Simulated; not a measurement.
# BiTe3As (model structure): convergence and level of theory in optics

Settings are changed, step by step, from a base run on BiTe3As (model structure). The cell was made here by substitution or stacking, whether or not such a phase is known. It was built so: 1 of the 2 Bi atoms of the cell replaced by As in the R-3m structure of Bi2Te3.

Main program and level: unnamed code; DFT, PBE, plane-wave PAW, default files, scalar-relativistic, independent-particle optical response without local fields.

**1. The starting structure**

It takes space group R3m (No. 160, trigonal). The conventional cell has a = 4.225 Å, b = 4.225 Å, c = 29.376 Å, α = 90.00°, β = 90.00°, γ = 120.00°. Bi has 6 Te at 2.96 to 3.13 Å nearest. Nearest to Te lie 3 Bi at 2.96 Å. Nearest to Te lie 3 As at 2.96 Å. Nearest to Te lie 3 As at 3.13 Å and 3 Bi at 3.13 Å. Nearest to As lie 6 Te at 2.96 to 3.13 Å. 1 of the 2 Bi atoms of the cell replaced by As in the R-3m structure of Bi2Te3. Farther neighbours and most contacts between anions are not listed.

**2. Relaxation**

The structure was built or cut out here, so it is relaxed before any spectrum is computed.

This step: DFT, PBE, plane-wave PAW, default files, scalar-relativistic, relaxation.

input.yaml reads:

```yaml
crystal:
  lattice:
    - [2.11238408, 1.21958552, 9.79197103]
    - [-2.11238408, 1.21958552, 9.79197103]
    - [0.0, -2.43917104, 9.79197103]
  atoms:
    - { symbol: Bi, position: [0.4, 0.4, 0.4] }
    - { symbol: Te, position: [0.7905, 0.7905, 0.7905] }
    - { symbol: Te, position: [0.2095, 0.2095, 0.2095] }
    - { symbol: Te, position: [0.0, 0.0, 0.0] }
    - { symbol: As, position: [0.6, 0.6, 0.6] }
kpoints:
  mp_grid: { grid: [6, 6, 6] }
scf:
  occupations: { method: fermi_dirac, width: 0.05 }
hamiltonian:
  xc: pbe
  pseudopotentials: { kind: paw }
output:
  forces: true
  stress: true
relax:
  f_tol: 0.02
  max_steps: 50
  cell: {}
```

Run with:

```console
dft run input.yaml --threads 4 --pin off --max-ram 8192MiB --backend cpu --events-out ev --progress --plain --runs-dir out
```

Numbers of over 12 decimals in the logs are rounded to 6 here.

Output:

```text
[...]
cell:  # Å, volume = 162.6782 Å³
    - [2.133903705129, 1.232010, 10.313095]
    - [-2.133903705129, 1.232010, 10.313095]
    - [0, -2.464020, 10.313095]
  atoms:
    - { symbol: Bi, position: [0.395763, 0.395763, 0.395763] }
    - { symbol: Te, position: [0.788209, 0.788209, 0.788209] }
    - { symbol: Te, position: [0.220500, 0.220500, 0.220500] }
    - { symbol: Te, position: [-0.00679089, -0.00679089, -0.00679089] }
    - { symbol: As, position: [0.602319, 0.602319, 0.602319] }
[key lines of the parts left out:]
SCF converged after 9 iterations
Free energy (F): -38193.061486 eV
Fermi energy:    8.722758 eV
P = ⅓ Tr σ = 0.0137 GPa (0.137 kbar)
```

It took 28 s on 4 threads of Intel Xeon Platinum 8375C at 2.90GHz (Ice Lake), shared host; peak memory 0.67 GiB; 1.7 min of CPU time.

The steps of the relaxation:

| step | energy less that of the first step (eV) | largest force component (eV/Å) | pressure (GPa) | volume (Å³) |
| --- | --- | --- | --- | --- |
| 1 | 0.0000 | 1.0968 | 2.90 | 151.36 |
| 2 | -0.2861 | 0.5805 | -0.49 | 158.38 |
| 3 | -0.3178 | 0.1748 | -0.06 | 158.38 |
| 4 | -0.3331 | 0.1350 | -0.10 | 159.66 |
| 5 | -0.3412 | 0.0401 | -0.11 | 161.53 |
| 6 | -0.3428 | 0.0302 | 0.05 | 161.82 |
| 7 | -0.3432 | 0.0056 | 0.02 | 162.68 |
| 8* | -0.3449 | 0.0056 | 0.01 | 162.68 |

Relaxation steps marked * repeat the geometry before them on a plane-wave basis chosen anew for their cell, so energy and pressure can jump there.

The run keeps the 6 symmetry operations that it works with, so distortions that break them were not tested.

| conventional cell, symmetrised | before | after | change |
| --- | --- | --- | --- |
| a (Å) | 4.225 | 4.268 | +1.0 % |
| b (Å) | 4.225 | 4.268 | +1.0 % |
| c (Å) | 29.376 | 30.939 | +5.3 % |
| volume (Å³/atom) | 30.27 | 32.54 | +7.5 % |

The atoms that moved most (Å, as changes of fractional coordinates times the final cell):

| atom | dx | dy | dz | length |
| --- | --- | --- | --- | --- |
| Te3 | 0.000 | 0.000 | 0.340 | 0.340 |
| Te4 | 0.000 | 0.000 | -0.210 | 0.210 |
| Bi1 | 0.000 | 0.000 | -0.131 | 0.131 |
| As5 | 0.000 | 0.000 | 0.072 | 0.072 |
| Te2 | 0.000 | 0.000 | -0.071 | 0.071 |

Final coordinates:

```xyz
5
Lattice="2.1339 1.2320 10.3131 -2.1339 1.2320 10.3131 0.0000 -2.4640 10.3131" Properties=species:S:1:pos:R:3 pbc="T T T"
Bi    0.0000    0.0000   12.2446
Te    0.0000    0.0000   24.3866
Te    0.0000    0.0000    6.8221
Te    0.0000    0.0000   -0.2101
As    0.0000    0.0000   18.6353
```

The relaxation ends with a largest force component of 0.0056 eV/Å and a pressure of 0.01 GPa.

**3. Spectrum**

The spectrum is a sum over vertical transitions between filled and empty bands at the fixed density, so many empty bands are needed.

This step: DFT, PBE, plane-wave PAW, default files, scalar-relativistic, independent-particle optical response without local fields.

input.yaml reads:

```yaml
crystal:
  lattice:
    - [2.1339037051, 1.2320098786, 10.313094664]
    - [-2.1339037051, 1.2320098786, 10.313094664]
    - [0.0, -2.4640197572, 10.313094664]
  atoms:
    - { symbol: Bi, position: [0.3957633606, 0.3957633606, 0.3957633606] }
    - { symbol: Te, position: [0.7882086075, 0.7882086075, 0.7882086075] }
    - { symbol: Te, position: [0.2204996769, 0.2204996769, 0.2204996769] }
    - { symbol: Te, position: [-0.006790888, -0.006790888, -0.006790888] }
    - { symbol: As, position: [0.602319243, 0.602319243, 0.602319243] }
kpoints:
  mp_grid: { grid: [6, 6, 6] }
scf:
  occupations: { method: fixed }
hamiltonian:
  xc: pbe
  pseudopotentials: { kind: paw }
output:
  optics:
    e_range: [0, 22]
    de: 0.05
    sigma: 0.1
    nscf_kmesh: { grid: [10, 10, 10] }
    bands: { spectra_wanted_up_to: 22 }
```

Output:

```text
[...]
Crystal: 5 atoms, lattice volume = 162.678 Å³
Basis set: ecut = 420 eV, 3173 PW (Γ), FFT grids on a1−a3, a2−a3, a3
Bands: 47, of which v1, the nominal top of the filled ones, is band 39 counted from 1 (38 counted from 0)
[...]
k-points: 32 of 216 (time reversal used)
[...]
SCF 1 converged in 12 iterations: F = -38193.061463 eV  dr2 = 6.92e-12
[...]
SCF converged after 12 iterations
Free energy (F): -38193.061463 eV
[...]
Fermi energy:    8.488621 eV
[...]
(head of the table of spectra)
# eps_inf(xx yy zz) = 45.317234 45.317234 39.439977
# eps_inf_bands = all
# eps_inf_summed_bands(xx yy zz) = 45.268894 45.268894 39.391407
# eps_inf_completed(xx yy zz) = 45.317234 45.317234 39.439977
# k_sum = mesh_cells
# eps2_relative_error = 0.0031
# eps_inf_relative_error = 0.0037
# f_sum_n_eff(xx yy zz) = 56.365732 56.365732 56.262720 of n_electrons = 78.000000
# f_sum_n_eff_momentum_only(xx yy zz) = 30.757980 30.757980 30.760205
# n_bands = 124
# n_bands_set_by = photon_energy
# valid_up_to_ev = 29.731655
# evaluated_top_ev = 68.100000
# all_electron_strengths = true
# band_completion = completed
# lanczos_steps = 6
# wanted_up_to_ev = 22.000000
# change_inside_cells = 0.0006 (estimated)
```

Run time: 4.6 min. Hardware: 4 threads; peak memory 4.2 GiB.

This step gave:

- electronic dielectric constant ε∞, mean over x, y and z (by symmetry where fewer were run): 43.36
- absorption onset, first axis (α over 10⁴ cm⁻¹, or the direct gap if that lies higher): 0.5658 eV
- main peak of Im epsilon, first axis: 1.607 eV
- centre of weight of the strongest loss peak in the window: 16.41 eV
- photocurrent from vertical transitions in a film 500 nm thick on a perfect mirror (two passes), AM1.5G, no front reflection, all carriers collected: 64.54 mA/cm²
- least direct gap on the mesh: 0.3960 eV
- bands summed: 124
- spectra valid up to: 29.73 eV
- program's estimate of the k-sum error in Im epsilon: 0.31 %
- electrons in the f-sum: 56.37

The Im ε by photon energy; read off at these points:

| photon energy (eV) | E ∥ x or y | E ∥ z |
| --- | --- | --- |
| 0.00 | 0 | 0 |
| 0.50 | 0.976 | 2.51 |
| 1.00 | 33.9 | 17.0 |
| 1.50 | 83.7 | 54.7 |
| 1.60 | 85.3 | 66.4 |
| 1.80 | 74.3 | 88.3 |
| 2.00 | 56.5 | 74.7 |
| 2.50 | 18.4 | 27.9 |
| 3.00 | 8.45 | 11.6 |
| 3.50 | 4.29 | 5.52 |
| 4.00 | 3.01 | 3.57 |
| 4.50 | 2.56 | 1.98 |
| 5.00 | 2.66 | 1.39 |
| 5.50 | 2.73 | 1.03 |
| 6.00 | 3.38 | 1.66 |
| 6.50 | 4.69 | 3.63 |
| 7.00 | 5.01 | 5.33 |
| 7.50 | 4.91 | 5.75 |
| 8.00 | 3.55 | 4.42 |
| 8.50 | 2.54 | 3.08 |
| 9.00 | 1.90 | 2.24 |
| 9.50 | 1.60 | 1.82 |
| 10.00 | 1.40 | 1.33 |
| 10.50 | 1.26 | 1.20 |
| 11.00 | 1.06 | 0.980 |
| 11.50 | 0.953 | 0.933 |
| 12.00 | 0.858 | 0.815 |
| 12.50 | 0.794 | 0.712 |
| 13.00 | 0.735 | 0.711 |
| 13.50 | 0.692 | 0.665 |
| 14.00 | 0.600 | 0.552 |
| 14.50 | 0.621 | 0.590 |
| 15.00 | 0.529 | 0.511 |
| 15.50 | 0.414 | 0.461 |
| 16.00 | 0.261 | 0.274 |
| 16.50 | 0.224 | 0.218 |
| 17.00 | 0.216 | 0.189 |
| 17.50 | 0.225 | 0.194 |
| 18.00 | 0.212 | 0.190 |
| 18.50 | 0.187 | 0.182 |
| 19.00 | 0.173 | 0.167 |
| 19.50 | 0.159 | 0.142 |
| 20.00 | 0.150 | 0.140 |
| 20.50 | 0.132 | 0.123 |
| 21.00 | 0.116 | 0.109 |
| 21.50 | 0.105 | 0.104 |
| 22.00 | 0.0994 | 0.0991 |

The Im ε (E ∥ x or y) has its highest peak at 1.6 eV. 

**4. Sum at the mesh points, 9×9×9**

Without k·p interpolation the sum runs over the mesh points alone, as most programs do it; it is cheaper and noisier.

input.yaml: that of step 3 with these lines changed.

```diff
@@ -23,3 +23,4 @@
     sigma: 0.1
-    nscf_kmesh: { grid: [10, 10, 10] }
+    nscf_kmesh: { grid: [9, 9, 9] }
+    kdotp_interpolation: "off"
     bands: { spectra_wanted_up_to: 22 }
```

Output:

```text
[...]
Crystal: 5 atoms, lattice volume = 162.678 Å³
Basis set: ecut = 420 eV, 3173 PW (Γ), FFT grids on a1−a3, a2−a3, a3
Bands: 47, of which v1, the nominal top of the filled ones, is band 39 counted from 1 (38 counted from 0)
[...]
k-points: 32 of 216 (time reversal used)
[...]
SCF 1 converged in 12 iterations: F = -38193.061463 eV  dr2 = 6.92e-12
[...]
SCF converged after 12 iterations
Free energy (F): -38193.061463 eV
[...]
Fermi energy:    8.488621 eV
[...]
(head of the table of spectra)
# eps_inf(xx yy zz) = 45.448472 45.448472 42.007947
# eps_inf_bands = all
# eps_inf_summed_bands(xx yy zz) = 45.399123 45.399123 41.958310
# eps_inf_completed(xx yy zz) = 45.448472 45.448472 42.007947
# k_sum = mesh_points (output.optics.kdotp_interpolation: off)
# eps_inf_relative_error = 0.0479
# f_sum_n_eff(xx yy zz) = 56.040434 56.040434 55.797757 of n_electrons = 78.000000
# f_sum_n_eff_momentum_only(xx yy zz) = 30.778956 30.778956 30.703720
# n_bands = 123
# n_bands_set_by = photon_energy
# valid_up_to_ev = 29.697908
# evaluated_top_ev = 67.600000
# all_electron_strengths = true
# band_completion = completed
# lanczos_steps = 7
# wanted_up_to_ev = 22.000000
```

It took 56 s on 4 threads; peak memory 2 GiB; 3.6 min of CPU time.

Read-outs, printed or worked out from the files:

```
electronic dielectric constant ε∞, mean over x, y and z (by symmetry where fewer were run) : 44.30
bands summed                                                                               : 123
spectra valid up to                                                                        : 29.70 eV
electrons in the f-sum                                                                     : 56.04
```

The sum runs over mesh points 0.19 Å⁻¹ apart with no interpolation, so peaks are partly noise of the mesh and static values carry its error.

The Im ε, E ∥ x or y has structure finer than the step of the table below, so its rows give means over 1 eV, whole bins alone (the curve runs from 0 to 22 eV). Peaks (eV: height): base run 1.6: 85.3; sum at the mesh points, 9×9×9 1.4: 100.

The runs together, line E ∥ x or y. Table of Im ε, E ∥ x or y by photon energy; means over each step:

| photon energy (eV) | base run | sum at the mesh points, 9×9×9 |
| --- | --- | --- |
| 1 | 37.9 | 38.5 |
| 2 | 55.2 | 55.3 |
| 3 | 9.36 | 9.47 |
| 4 | 3.10 | 3.07 |
| 5 | 2.76 | 2.85 |
| 6 | 3.33 | 3.34 |
| 7 | 4.97 | 4.92 |
| 8 | 3.50 | 3.41 |
| 9 | 1.97 | 2.03 |
| 10 | 1.41 | 1.40 |
| 11 | 1.08 | 1.07 |
| 12 | 0.877 | 0.883 |
| 13 | 0.736 | 0.728 |
| 14 | 0.654 | 0.663 |
| 15 | 0.550 | 0.548 |
| 16 | 0.275 | 0.277 |
| 17 | 0.219 | 0.216 |
| 18 | 0.210 | 0.213 |
| 19 | 0.173 | 0.170 |
| 20 | 0.148 | 0.152 |
| 21 | 0.117 | 0.115 |

ε∞ goes from 43.4 to 44.3, the least direct gap stays at 0.396 eV and the centre of weight of the strongest loss peak stays at 16.4 eV, in 20 % of the base run's time.

**5. Norm-conserving files**

Norm-conserving potentials need a higher cutoff and treat the core region otherwise than PAW, so they check the potentials.

This step: DFT, PBE, plane waves, norm-conserving files, scalar-relativistic, independent-particle optical response without local fields.

input.yaml: that of step 4 with these lines changed.

```diff
@@ -17,3 +17,3 @@
   xc: pbe
-  pseudopotentials: { kind: paw }
+  pseudopotentials: { kind: nc }
 output:
@@ -23,4 +23,3 @@
     sigma: 0.1
-    nscf_kmesh: { grid: [9, 9, 9] }
-    kdotp_interpolation: "off"
+    nscf_kmesh: { grid: [10, 10, 10] }
     bands: { spectra_wanted_up_to: 22 }
```

Output:

```text
[...]
Crystal: 5 atoms, lattice volume = 162.678 Å³
Basis set: ecut = 1142.878222 eV, 14307 PW (Γ), FFT grids on a1−a3, a2−a3, a3
Bands: 47, of which v1, the nominal top of the filled ones, is band 39 counted from 1 (38 counted from 0)
[...]
k-points: 32 of 216 (time reversal used)
[...]
SCF 1 converged in 10 iterations: F = -14336.930346 eV  dr2 = 1.88e-8
[...]
SCF converged after 10 iterations
Free energy (F): -14336.930346 eV
[...]
Fermi energy:    8.603087 eV
[...]
(head of the table of spectra)
# eps_inf(xx yy zz) = 45.357911 45.357911 39.471092
# eps_inf_bands = all
# eps_inf_summed_bands(xx yy zz) = 45.298620 45.298620 39.411578
# eps_inf_completed(xx yy zz) = 45.357911 45.357911 39.471092
# k_sum = mesh_cells
# eps2_relative_error = 0.0033
# eps_inf_relative_error = 0.0037
# f_sum_n_eff(xx yy zz) = 57.049995 57.049995 56.942265 of n_electrons = 78.000000
# f_sum_n_eff_momentum_only(xx yy zz) = 61.475420 61.475420 61.313864
# n_bands = 124
# n_bands_set_by = photon_energy
# valid_up_to_ev = 29.740519
# evaluated_top_ev = 68.100000
# band_completion = completed
# lanczos_steps = 13
# wanted_up_to_ev = 22.000000
# change_inside_cells = 0.0006 (estimated)
```

Wall time 18 min (4 threads); peak memory 5.8 GiB; 61 min of CPU time.

Numbers from this step:

- electronic dielectric constant ε∞, mean over x, y and z (by symmetry where fewer were run): 43.40
- absorption onset, first axis (α over 10⁴ cm⁻¹, or the direct gap if that lies higher): 0.5678 eV
- centre of weight of the strongest loss peak in the window: 16.36 eV
- photocurrent from vertical transitions in a film 500 nm thick on a perfect mirror (two passes), AM1.5G, no front reflection, all carriers collected: 64.48 mA/cm²
- least direct gap on the mesh: 0.3970 eV
- bands summed: 124
- spectra valid up to: 29.74 eV
- program's estimate of the k-sum error in Im epsilon: 0.33 %
- electrons in the f-sum: 57.05

The Im ε, E ∥ x or y has structure finer than the step of the table below, so its rows give means over 1 eV, whole bins alone (the curve runs from 0 to 22 eV). Peaks (eV: height): base run 1.6: 85.3; norm-conserving files 1.6: 85.4.

The runs together, line E ∥ x or y. The Im ε, E ∥ x or y by photon energy; means over each step:

| photon energy (eV) | base run | norm-conserving files |
| --- | --- | --- |
| 1 | 37.9 | 37.9 |
| 2 | 55.2 | 55.3 |
| 3 | 9.36 | 9.38 |
| 4 | 3.10 | 3.10 |
| 5 | 2.76 | 2.76 |
| 6 | 3.33 | 3.34 |
| 7 | 4.97 | 4.97 |
| 8 | 3.50 | 3.49 |
| 9 | 1.97 | 1.97 |
| 10 | 1.41 | 1.40 |
| 11 | 1.08 | 1.07 |
| 12 | 0.877 | 0.874 |
| 13 | 0.736 | 0.734 |
| 14 | 0.654 | 0.652 |
| 15 | 0.550 | 0.550 |
| 16 | 0.275 | 0.275 |
| 17 | 0.219 | 0.218 |
| 18 | 0.210 | 0.209 |
| 19 | 0.173 | 0.172 |
| 20 | 0.148 | 0.147 |
| 21 | 0.117 | 0.116 |

ε∞ stays at 43.4, the least direct gap goes from 0.396 to 0.397 eV, the onset goes from 0.566 to 0.568 eV and the main peak stays at 1.61 eV, at 4.0 times the base run's time.

(Continued in part 2 of 2.)

[Logs are printed without paths, hosts, clocks, repeated set-up lines and the standing remarks that a program may print on its own settings, such as how far it seeks lower states.]

[Hosts, paths, dates, database ids (printed as entryN), source tags and the programs' standing remarks are cut or masked in the printed files.]
